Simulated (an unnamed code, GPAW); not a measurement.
# TiSe2 (model structure) sheet: optical absorption

Wanted: the polarisability per area and the absorbance of a TiSe2 (model structure) sheet. The cell was made here by substitution or stacking, whether or not such a phase is known. The cell is first relaxed with the unnamed code.

Calculated with GPAW 26.7.0; DFT, PBE, plane-wave PAW (GPAW data sets), scalar-relativistic, RPA, optical limit.

### 1. Set-up

The cell holds 3 atoms: 2 Se and 1 Ti. Its edges and angles: a = 3.496 Å, b = 3.496 Å, c = 30.123 Å, α = 90.0°, β = 90.0°, γ = 60.0°. All Te replaced by Se in a single layer of TiTe2. Vacuum lies along c. The height across the vacuum is the one that the program set for its solve, not the one typed.

### 2. Relaxation

The structure was built or cut out here, so it is relaxed before any spectrum is computed.

This step: DFT, PBE, plane-wave PAW, default files, scalar-relativistic, relaxation (unnamed code).

input.yaml

```yaml
crystal:
  lattice:
    - [3.49632385, 0.0, 0.0]
    - [1.74816193, 3.02790528, 0.0]
    - [0.0, 0.0, 19.4153488]
  atoms:
    - { symbol: Se, position: [0.0, 0.0, 0.58141877] }
    - { symbol: Se, position: [0.66666667, 0.66666667, 0.41858123] }
    - { symbol: Ti, position: [0.33333333, 0.33333333, 0.5] }
  periodic: [true, true, false]
kpoints:
  mp_grid: { grid: [7, 7, 1] }
scf:
  occupations: { method: fermi_dirac, width: 0.05 }
hamiltonian:
  xc: pbe
output:
  forces: true
  stress: true
relax:
  f_tol: 0.02
  max_steps: 50
  cell: {}
```

Command:

```
> dft run input.yaml --threads 1 --pin off --max-ram 4096MiB --backend cpu --events-out ev --progress --plain --runs-dir out
```

Numbers of over 12 decimals in the logs are rounded to 6 here.

What it wrote:

```text
Warning: crystal.periodic: the lattice vector that does not repeat stood 0.000° off the slab's normal, 19.415 Å along it as the deck builds it. The run solves the slab on a vector along the normal, 30.123 Å long, with every atom where it was (on the deck's vector they left 16.25 Å outside them, and the widest stretch free of ions among them is 1.58 Å). A fractional position that the run reports is one of the run's ce [...]
crystal.periodic: the lattice vector that does not repeat stood 0.000° off the slab's normal, 19.415 Å along it as the deck builds it. The run solves the slab on a vector along the normal, 30.123 Å long, with every atom where it was (on the deck's vector they left 16.25 Å outside them, and the widest stretch free of ions among them is 1.58 Å). A fractional position that the run reports is one of the run's cell, which [...]
Engine: dft, aarch64-unknown-linux-gnu
Pseudopotentials: kind: paw
Pseudopotential: Se, paw, valence charge 16, recommended cutoff 420 eV (normal), Se.paw
Pseudopotential: Ti, paw, valence charge 12, recommended cutoff 420 eV (normal), Ti.paw
Functional definition: PBE
  parameter kappa = 0.804
  parameter beta = 0.066725
  exchange = pbe_x(kappa = kappa, mu = beta*pi^2/3)
  correlation = pbe_c(beta = beta)
Crystal: 3 atoms, lattice volume = 318.899 Å³
Basis set: ecut = 420 eV, 6203 PW (Γ), exchange–correlation on 48×48×432 points (8 copies of the dense FFT grid, shifted against one another)
Bands: 27, of which v1, the nominal top of the filled ones, is band 22 counted from 1 (21 counted from 0)
Symmetry: 12 space group operations
Space group: P-3m1 (ITA 164), of the structure as read, at distance tolerance 6.8e-5 Å
k-points: 8 of 49
Non-local potential: Se, projectors of the file, l = 0: 2, l = 1: 2, l = 2: 3, l = 3: 1
Non-local potential: Ti, projectors of the file, l = 0: 3, l = 1: 2, l = 2: 3, l = 3: 1
PAW form: soft (Blöchl's): semilocal exchange-correlation on the pseudo side does not see the compensation charge
PAW one-centre angular grid: Se, 590 points (default); XC on 64 Gauss nodes
PAW one-centre angular grid: Ti, 590 points (default); XC on 64 Gauss nodes
Initial density: superposition of atomic densities (neutral atoms: chi_scale 0, normalization atom), corrected by the library's trained network
Initial wavefunctions: pseudopotential atomic-orbital guess
Functional: x = pbe(κ = 0.804, μ = 0.219515), c = pbe(β = 0.066725)
SCF iter   1: F=—  HF=-13441.184046 eV  |F-HF|=—  |Δ(HF+E_count)|=         —  Δρ=9.07e-4  dr2=3.78e-3  ethr=1.77e-3  ⟨swp⟩=11.2  Hψ=1222  notcnv=0
preconditioner: auto → LDOS  [insulator: Δε(μ)=0.285 eV  Ē_g=7.073 eV  σ=0.050 eV  W_gap=0.66  n_scr=18 (ndim 8)  ℏωp=8.3 eV  f_vac=0.771  D(μ)=1.15/eV (n_scr^D=6)  ε∞_Penn≈2.4  β→1.0]
SCF iter   2: F=—  HF=-13441.182479 eV  |F-HF|=—  |Δ(HF+E_count)|=   1.57e-3  Δρ=8.94e-4  dr2=4.49e-3  ethr=8.59e-6  ⟨swp⟩=3.6  Hψ=611  notcnv=0
SCF iter   3: F=—  HF=-13441.182191 eV  |F-HF|=—  |Δ(HF+E_count)|=   2.88e-4  Δρ=3.61e-4  dr2=8.67e-4  ethr=8.59e-6  ⟨swp⟩=2.4  Hψ=343  notcnv=0
SCF iter   4: F=—  HF=-13441.182107 eV  |F-HF|=—  |Δ(HF+E_count)|=   8.35e-5  Δρ=1.07e-4  dr2=6.41e-5  ethr=1.97e-6  ⟨swp⟩=1.6  Hψ=249  notcnv=0
SCF iter   5: F=—  HF=-13441.182181 eV  |F-HF|=—  |Δ(HF+E_count)|=   7.32e-5  Δρ=1.02e-5  dr2=3.34e-7  ethr=1.46e-7  ⟨swp⟩=2.5  Hψ=295  notcnv=0
SCF iter   6: F=-13441.182181 eV  HF=-13441.182181 eV  |F-HF|=1.14e-8  |Δ(HF+E_count)|=   7.00e-7  Δρ=3.80e-6  dr2=4.13e-8  ethr=2.27e-10  ⟨swp⟩=7.6  Hψ=975  notcnv=0
SCF 1 converged in 6 iterations: F = -13441.182181 eV  dr2 = 4.13e-8
  greatest PAW one-centre occupation: 1.000 electrons in one spin orbital (limit 2), on the Se atom at site 1 (counted from 0), in its partial waves of l = 2
relax step   1: F+E_penalty+E_count = -13441.18218140 eV  Δ(F+E_penalty+E_count) = +0.000e0 eV  max|allowed force component| = 1.619e-1 eV/Å  Δτ_max = 0.0000 Å  P = +0.722 N/m  Ω = 318.899 Å³  fix = [c, alpha, beta]  reactions: c +0.000 N/m  (6 SCF iters, dr2 threshold 1.00e-7 eV, accepted)
Crystal: 3 atoms, lattice volume = 327.591 Å³
Basis set: ecut = 420 eV, 6347 PW (Γ), exchange–correlation on 48×48×432 points (8 copies of the dense FFT grid, shifted against one another)
Initial density: handed on by an earlier stage of this run
Initial wavefunctions: those handed on with the density
iter 1 solved again at ethr=7.67e-6 eV; its pass at ethr=3.10e-3 eV (dr2=3.38e-3 eV) is discarded
SCF iter   1: F=—  HF=-13441.187989 eV  |F-HF|=—  |Δ(HF+E_count)|=         —  Δρ=1.11e-3  dr2=3.59e-3  ethr=7.67e-6  ⟨swp⟩=3.0  Hψ=1470  notcnv=0
preconditioner: auto → LDOS  [insulator: Δε(μ)=0.471 eV  Ē_g=7.032 eV  σ=0.050 eV  W_gap=0.68  n_scr=18 (ndim 8)  ℏωp=8.2 eV  f_vac=0.776  D(μ)=1.12/eV (n_scr^D=6)  ε∞_Penn≈2.4  β→1.0]
SCF iter   2: F=—  HF=-13441.187838 eV  |F-HF|=—  |Δ(HF+E_count)|=   1.51e-4  Δρ=7.53e-4  dr2=2.27e-3  ethr=7.67e-6  ⟨swp⟩=3.9  Hψ=511  notcnv=0
SCF iter   3: F=—  HF=-13441.187464 eV  |F-HF|=—  |Δ(HF+E_count)|=   3.74e-4  Δρ=3.49e-4  dr2=5.48e-4  ethr=5.15e-6  ⟨swp⟩=3.4  Hψ=505  notcnv=0
SCF iter   4: F=—  HF=-13441.187384 eV  |F-HF|=—  |Δ(HF+E_count)|=   7.97e-5  Δρ=6.54e-5  dr2=2.14e-5  ethr=1.24e-6  ⟨swp⟩=2.2  Hψ=265  notcnv=0
SCF iter   5: F=—  HF=-13441.187465 eV  |F-HF|=—  |Δ(HF+E_count)|=   8.06e-5  Δρ=2.04e-5  dr2=1.97e-6  ethr=4.87e-8  ⟨swp⟩=4.0  Hψ=509  notcnv=0
SCF iter   6: F=-13441.187465 eV  HF=-13441.187465 eV  |F-HF|=2.77e-7  |Δ(HF+E_count)|=   5.53e-7  Δρ=4.37e-6  dr2=5.08e-8  ethr=6.82e-10  ⟨swp⟩=5.1  Hψ=1025  notcnv=0
SCF 2 converged in 6 iterations: F = -13441.187465 eV  dr2 = 5.08e-8
relax step   2: F+E_penalty+E_count = -13441.18746541 eV  Δ(F+E_penalty+E_count) = -5.284e-3 eV  max|allowed force component| = 2.295e-1 eV/Å  Δτ_max = 0.0543 Å  P = +0.319 N/m  Ω = 327.591 Å³  energy of the carried Pulay correction = -1.366e-4 eV  fix = [c, alpha, beta]  reactions: c +0.000 N/m  (6 SCF iters, dr2 threshold 3.00e-7 eV, accepted)
Crystal: 3 atoms, lattice volume = 325.496 Å³
Basis set: ecut = 420 eV, 6335 PW (Γ), exchange–correlation on 48×48×432 points (8 copies of the dense FFT grid, shifted against one another)
iter 1 solved again at ethr=3.44e-6 eV; its pass at ethr=3.10e-3 eV (dr2=1.52e-3 eV) is discarded
SCF iter   1: F=—  HF=-13441.192390 eV  |F-HF|=—  |Δ(HF+E_count)|=         —  Δρ=5.48e-4  dr2=1.48e-3  ethr=3.44e-6  ⟨swp⟩=3.4  Hψ=1340  notcnv=0
preconditioner: auto → LDOS  [insulator: Δε(μ)=0.414 eV  Ē_g=7.032 eV  σ=0.050 eV  W_gap=0.67  n_scr=18 (ndim 8)  ℏωp=8.2 eV  f_vac=0.773  D(μ)=1.12/eV (n_scr^D=6)  ε∞_Penn≈2.4  β→1.0]
SCF iter   2: F=—  HF=-13441.192462 eV  |F-HF|=—  |Δ(HF+E_count)|=   7.19e-5  Δρ=6.34e-4  dr2=2.55e-3  ethr=3.37e-6  ⟨swp⟩=2.0  Hψ=299  notcnv=0
SCF iter   3: F=—  HF=-13441.192220 eV  |F-HF|=—  |Δ(HF+E_count)|=   2.41e-4  Δρ=1.26e-4  dr2=1.03e-4  ethr=3.37e-6  ⟨swp⟩=2.6  Hψ=290  notcnv=0
SCF iter   4: F=—  HF=-13441.192295 eV  |F-HF|=—  |Δ(HF+E_count)|=   7.45e-5  Δρ=1.63e-5  dr2=8.19e-7  ethr=2.35e-7  ⟨swp⟩=3.0  Hψ=329  notcnv=0
SCF iter   5: F=-13441.192296 eV  HF=-13441.192295 eV  |F-HF|=3.31e-7  |Δ(HF+E_count)|=   5.75e-7  Δρ=4.52e-6  dr2=4.68e-8  ethr=6.82e-10  ⟨swp⟩=7.1  Hψ=950  notcnv=0
SCF 3 converged in 5 iterations: F = -13441.192296 eV  dr2 = 4.68e-8
relax step   3: F+E_penalty+E_count = -13441.19229582 eV  Δ(F+E_penalty+E_count) = -4.830e-3 eV  max|allowed force component| = 3.564e-2 eV/Å  Δτ_max = 0.0223 Å  P = +0.195 N/m  Ω = 325.496 Å³  energy of the carried Pulay correction = -1.041e-4 eV  fix = [c, alpha, beta]  reactions: c +0.000 N/m  (5 SCF iters, dr2 threshold 3.00e-7 eV, accepted)
[...]
relax step   4: F+E_penalty+E_count = -13441.19251874 eV  Δ(F+E_penalty+E_count) = -2.229e-4 eV  max|allowed force component| = 2.909e-5 eV/Å  Δτ_max = 0.0015 Å  P = +0.009 N/m  Ω = 326.362 Å³  energy of the carried Pulay correction = -1.175e-4 eV  fix = [c, alpha, beta]  reactions: c +0.000 N/m  (5 SCF iters, dr2 threshold 7.94e-8 eV, accepted)
Initial wavefunctions: pseudopotential atomic-orbital guess (no wavefunctions were taken with the density)
iter 1 solved again at ethr=2.23e-6 eV; its pass at ethr=3.10e-3 eV (dr2=9.80e-4 eV) is discarded
SCF iter   1: F=—  HF=-13441.184424 eV  |F-HF|=—  |Δ(HF+E_count)|=         —  Δρ=2.31e-4  dr2=3.96e-6  ethr=2.23e-6  ⟨swp⟩=4.8  Hψ=1851  notcnv=0
eigensolver tolerance schedule: the retry pair's looser diagonalisation over-reported the residual by 246.53 of it (diagonalisation noise at 0.22 of the residual, at the tolerance the schedule requests for it); recorded, not acted on — ethr = c·dr2/N_el stays at c = 1.0e-1
preconditioner: auto → LDOS  [insulator: Δε(μ)=0.410 eV  Ē_g=7.003 eV  σ=0.050 eV  W_gap=0.67  n_scr=18 (ndim 8)  ℏωp=8.2 eV  f_vac=0.773  D(μ)=1.12/eV (n_scr^D=6)  ε∞_Penn≈2.4  β→1.0]
SCF iter   2: F=—  HF=-13441.192634 eV  |F-HF|=—  |Δ(HF+E_count)|=   8.21e-3  Δρ=8.57e-6  dr2=7.16e-7  ethr=9.00e-9  ⟨swp⟩=5.0  Hψ=543  notcnv=0
SCF iter   3: F=—  HF=-13441.192627 eV  |F-HF|=—  |Δ(HF+E_count)|=   7.39e-6  Δρ=8.96e-6  dr2=3.37e-7  ethr=1.63e-9  ⟨swp⟩=4.0  Hψ=488  notcnv=0
SCF iter   4: F=—  HF=-13441.192634 eV  |F-HF|=—  |Δ(HF+E_count)|=   7.02e-6  Δρ=1.69e-6  dr2=2.89e-8  ethr=7.67e-10  ⟨swp⟩=3.6  Hψ=488  notcnv=0
SCF iter   5: F=—  HF=-13441.192634 eV  |F-HF|=—  |Δ(HF+E_count)|=   7.36e-8  Δρ=7.23e-7  dr2=5.07e-9  ethr=6.57e-11  ⟨swp⟩=2.9  Hψ=314  notcnv=0
SCF iter   6: F=—  HF=-13441.192634 eV  |F-HF|=—  |Δ(HF+E_count)|=   7.42e-8  Δρ=1.66e-7  dr2=1.23e-10  ethr=1.15e-11  ⟨swp⟩=3.0  Hψ=316  notcnv=0
SCF iter   7: F=—  HF=-13441.192634 eV  |F-HF|=—  |Δ(HF+E_count)|=   3.55e-8  Δρ=7.89e-8  dr2=6.12e-11  ethr=1.00e-12  ⟨swp⟩=10.4  Hψ=1334  notcnv=0
SCF iter   8: F=-13441.192634 eV  HF=-13441.192634 eV  |F-HF|=3.93e-9  |Δ(HF+E_count)|=   1.76e-8  Δρ=2.70e-8  dr2=5.59e-12  ethr=1.00e-12  ⟨swp⟩=7.0  Hψ=1122  notcnv=0
SCF 5 converged in 8 iterations: F = -13441.192634 eV  dr2 = 5.59e-12
relax step   5: F+E_penalty+E_count = -13441.19263404 eV  Δ(F+E_penalty+E_count) = -1.153e-4 eV  max|allowed force component| = 8.566e-6 eV/Å  Δτ_max = 0.0000 Å  P = +0.008 N/m  Ω = 326.362 Å³  fix = [c, alpha, beta]  reactions: c +0.000 N/m  stress off target by 8.01e-3 N/m on what of the cell is left free  SCF on the basis re-selected at this cell (its energy is not comparable with the rows above)  (8 SCF iters)
basis re-selected at this cell: Δ(F+E_penalty+E_count) = -1.153e-4 eV, ΔP = -0.001 N/m vs the last step (what re-selecting the basis moved, of the pressure what is left beyond the Pulay correction that the steps carried, after the strain that the cell walked since its last selection, with what the two solves' SCF thresholds leave and, on support functions, any second-order correction that the steps lacked; it is no m [...]
SCF converged after 8 iterations
Free energy (F): -13441.192634 eV
Harris-Foulkes:  -13441.192634 eV  (|F-HF|=3.93e-9)
Internal energy: -13441.184286 eV  (E = F + TS)
E sigma→0 (E₀):  -13441.188460 eV
Entropy (-TS):   -0.008348 eV (-2.783 meV/atom)
Fermi energy:    -5.366426 eV
--- Per-component energies (eV) ---
  E_band       = -1578.309463
  E_kinetic    = 508.372478
  E_local      = -101260.650721  (includes V_loc(G=0)·N_el)
  E_nonlocal   = -1185.241395
  E_hartree    = 50204.427588
  E_xc         = -306.449325
  E_vxc        = -318.975544  (∫ρ·V_xc dr)
  E_paw        = -4868.820806  (= ΣΔE_a)
  E_vpaw       = 269.331944  (= ΣTr[D̂ρ^β])
  E_aug_tail   = -0.001096  (compensation charges beyond the density's cutoff)
  E_ewald      = 43467.178991
  E_smearing   = -0.008348  (= −TS)
  E_closure    = -0.000000  (closes the sum)
  Σ components = -13441.192634   (vs F -13441.192634, Δ=0.00e0)
--- Forces (eV/Å), atoms counted from 1 ---
  atom   1  Se    -0.00000000     0.00000000    -0.00000857
  atom   2  Se     0.00000000    -0.00000000     0.00000857
  atom   3  Ti     0.00000000     0.00000000     0.00000000
  max |Σ_I F_I| component: 4.63e-18 eV/Å
--- 2D stress c σ (N/m, compression-positive) ---
        0.008008       0.000000      -0.000000
        0.000000       0.008008       0.000000
       -0.000000       0.000000       0.000000
  P = ½ c Tr σ = 0.0080 N/m
--- Relaxed structure (4 steps of the walk, 4 accepted, 1 SCFs on fresh bases) ---
  F+E_penalty+E_count = -13441.19263404 eV   max|allowed force component| = 8.566e-6 eV/Å   (the final SCF, on the basis selected at the relaxed cell)
  cell:  # Å, volume = 326.3618 Å³
    - [3.536996, -2.9203325744571424e-9, 0]
    - [1.768498, 3.063128, 0]
    - [0, 0, 30.123095]
  atoms:
    - { symbol: Se, position: [-5.596724263957445e-19, 5.596724263957448e-19, 0.373731] }
    - { symbol: Se, position: [0.666667, 0.666667, 0.270803] }
    - { symbol: Ti, position: [0.333333, 0.333333, 0.322267] }
```

It took 26 s on 1 thread of Arm Neoverse V1, shared host; peak memory 0.5 GiB.

With the open boundary the program solves in a cell lengthened to 30.1 Å along the normal; volumes below are of that cell.

Step by step:

```csv
step,energy less that of the first step (eV),largest force component (eV/Å),volume (Å³)
1,0.0000,0.1619,318.90
2,-0.0053,0.2295,327.59
3,-0.0101,0.0356,325.50
4,-0.0103,0.0000,326.36
5*,-0.0105,0.0000,326.36
```

Relaxation steps marked * repeat the geometry before them on a plane-wave basis chosen anew for their cell, so energy and pressure can jump there.

Forces are held to the 12 operations that the run works with; a distortion that breaks them can't arise in this run.

```
cell as run  before  after  change
      a (Å)   3.496  3.537  +1.2 %
      b (Å)   3.496  3.537  +1.2 %
```

The atoms that moved most (Å, along periodic axes as changes of fractional coordinates times the final cell, across vacuum about the mean position):

```csv
atom,dx,dy,dz,length
Se1,0.000,0.000,-0.031,0.031
Se2,0.000,0.000,0.031,0.031
```

The relaxed structure:

```
Se Ti
1.0
     3.53700    0.00000    0.00000
     1.76850    3.06313    0.00000
     0.00000    0.00000   30.12310
Se Ti
2 1
Direct
  0.00000 0.00000 0.37373
  0.66667 0.66667 0.27080
  0.33333 0.33333 0.32227
```

(Part 1 of 2 ends here.)

[Machine, clock and banner lines and Python warnings are left out of the logs.]

[Logs are printed without paths, hosts, clocks, repeated set-up lines and the standing remarks that a program may print on its own settings, such as how far it seeks lower states.]

[Hosts, paths, dates, database ids (printed as entryN), source tags and the programs' standing remarks are cut or masked in the printed files.]
